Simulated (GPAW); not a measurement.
Consider NaTiS2 (P-3m1).

```cif
data_structure
_symmetry_space_group_name_H-M 'P 1'
_symmetry_Int_Tables_number 1
_cell_length_a 3.5574
_cell_length_b 3.5574
_cell_length_c 6.7208
_cell_angle_alpha 90.000
_cell_angle_beta 90.000
_cell_angle_gamma 120.000
_cell_volume 73.66
loop_
_atom_site_label
_atom_site_type_symbol
_atom_site_fract_x
_atom_site_fract_y
_atom_site_fract_z
_atom_site_occupancy
Ti1 Ti 0.00000 0.00000 0.00000 1
S2 S 0.33333 0.66667 0.21106 1
S3 S 0.66667 0.33333 0.78894 1
Na4 Na 0.00000 0.00000 0.50000 1
```

Absorber: atom 1, with 6 S at 2.50 Å (octahedral, site symmetry -3m). Method: GPAW, LDA, excited-electron core hole (neutral cell), 16-atom cell with 6.7 Å between holes, 4×4×4 k points, dipole transitions, Gaussian full width 0.94 eV up to 4 eV, rising linearly to 3.5 eV at 25 eV.

What does the Ti K edge look like?

Main maxima up to 30 eV above the zero (height): 0.9 eV (0.13), 8.3 eV (2.03), 16.9 eV (1.27), 22.1 eV (1.41) and 27.6 eV (1.21). A K edge sees empty p states. The first eV above the zero hold little dipole weight, as the lowest empty bands are of d character; the main edge, of 4p character, rises through 0.6 near 4 eV above the zero. The total-energy difference is 4970.54 eV. One term is added: -22.68 eV, since the hole is spin-paired here and a spin-polarised one costs that much less in the free atom (computed apart). The photon energy is then 4947.86 eV. The tabulated edge of the element is 4966 eV. The functional leaves an error in such absolute values: in the free atom LDA prices this hole 13.2 eV below PBE (computed apart), and PBE is itself good to a few eV.

The Ti K spectrum (energy from the lowest empty level; intensity scaled to a mean of 1 over the first 20 eV; polarised curves are means over the symmetry-equivalent atoms):

```csv
E (eV),isotropic,ε ⊥ c,ε ∥ c
-2.0,0.00,0.00,0.00
-1.5,0.00,0.00,0.00
-1.0,0.00,0.00,0.00
-0.5,0.00,0.00,0.00
0.0,0.03,0.04,0.01
0.5,0.10,0.15,0.02
1.0,0.13,0.17,0.04
1.5,0.10,0.11,0.09
2.0,0.08,0.09,0.07
2.5,0.05,0.07,0.02
3.0,0.05,0.07,0.01
3.5,0.16,0.22,0.03
4.0,0.46,0.61,0.17
4.5,0.76,0.89,0.52
5.0,0.86,0.76,1.07
5.5,0.93,0.63,1.53
6.0,0.96,0.69,1.50
6.5,1.01,0.91,1.23
7.0,1.23,1.35,0.98
7.5,1.63,1.93,1.03
8.0,1.97,2.31,1.30
8.5,2.00,2.24,1.52
9.0,1.74,1.84,1.54
9.5,1.47,1.45,1.50
10.0,1.30,1.21,1.48
10.5,1.19,1.07,1.41
11.0,1.12,1.02,1.33
11.5,1.11,1.02,1.30
12.0,1.12,1.03,1.29
12.5,1.11,1.04,1.25
13.0,1.09,1.05,1.17
13.5,1.08,1.05,1.12
14.0,1.09,1.08,1.11
14.5,1.13,1.14,1.11
15.0,1.18,1.23,1.09
15.5,1.23,1.31,1.05
16.0,1.25,1.34,1.07
16.5,1.26,1.31,1.17
17.0,1.27,1.24,1.32
17.5,1.26,1.16,1.46
18.0,1.24,1.09,1.52
18.5,1.20,1.07,1.47
19.0,1.18,1.10,1.35
19.5,1.19,1.17,1.22
20.0,1.22,1.27,1.13
20.5,1.28,1.36,1.12
21.0,1.34,1.43,1.17
21.5,1.39,1.45,1.26
22.0,1.41,1.44,1.36
22.5,1.40,1.39,1.44
23.0,1.37,1.31,1.48
23.5,1.32,1.24,1.48
24.0,1.26,1.17,1.43
24.5,1.21,1.13,1.36
25.0,1.18,1.12,1.28
25.5,1.16,1.14,1.20
26.0,1.17,1.18,1.14
26.5,1.18,1.22,1.10
27.0,1.20,1.26,1.06
27.5,1.21,1.29,1.04
28.0,1.20,1.30,1.02
28.5,1.18,1.28,0.99
29.0,1.14,1.24,0.95
29.5,1.09,1.17,0.92
30.0,1.02,1.10,0.88
30.5,0.96,1.01,0.84
31.0,0.89,0.93,0.81
31.5,0.84,0.86,0.79
32.0,0.80,0.81,0.78
```

The primitive cell holds an odd number of electrons, so a spin-paired run has to come out metallic; that is right for a metal, but some such compounds are magnetic or distorted insulators. Quadrupole 1s→3d transitions, which feed the pre-edge, are not in the dipole spectrum. The mesh is coarse (0.25 Å⁻¹ between points), so small maxima may be mesh ripples. Lifetime broadening is put in by hand, and intensities beyond about 20 eV depend on it and on the partial waves. The structure is a computed Materials Project entry and may be a hypothetical form.

Measured cost of the runs behind these results (GPAW, LDA, NaTiS2, cutoff 500 eV), all on 4 MPI ranks of Arm Neoverse V2, shared host:

| run | atoms | k-mesh | spectrum's k-mesh | empty bands | core hole | wall time |
| --- | --- | --- | --- | --- | --- | --- |
| SCF | 4 | 8×8×4 | – | – | – | 22 s |
| core-level spectrum | 16 | 4×4×4 | 4×4×4 | 198 | XCH | 12 min |

[Banner, clock and machine lines of the logs are left out without a mark of their own.]

[Logs are printed without paths, hosts, clocks, repeated set-up lines and the standing remarks that a program may print on its own settings, such as how far it seeks lower states.]

[Hosts, paths, dates, database ids (printed as entryN), source tags and the programs' standing remarks are cut or masked in the printed files.]

[Lists of maxima count a maximum above −3 eV only where it reaches 4 % of the highest in the window and stands out from its surroundings by 2 % of it (1.5 % where it reaches 55 %); shoulders and weaker maxima are passed over, and of the rest the first, up to two pre-edge ones and the few strongest are named.]
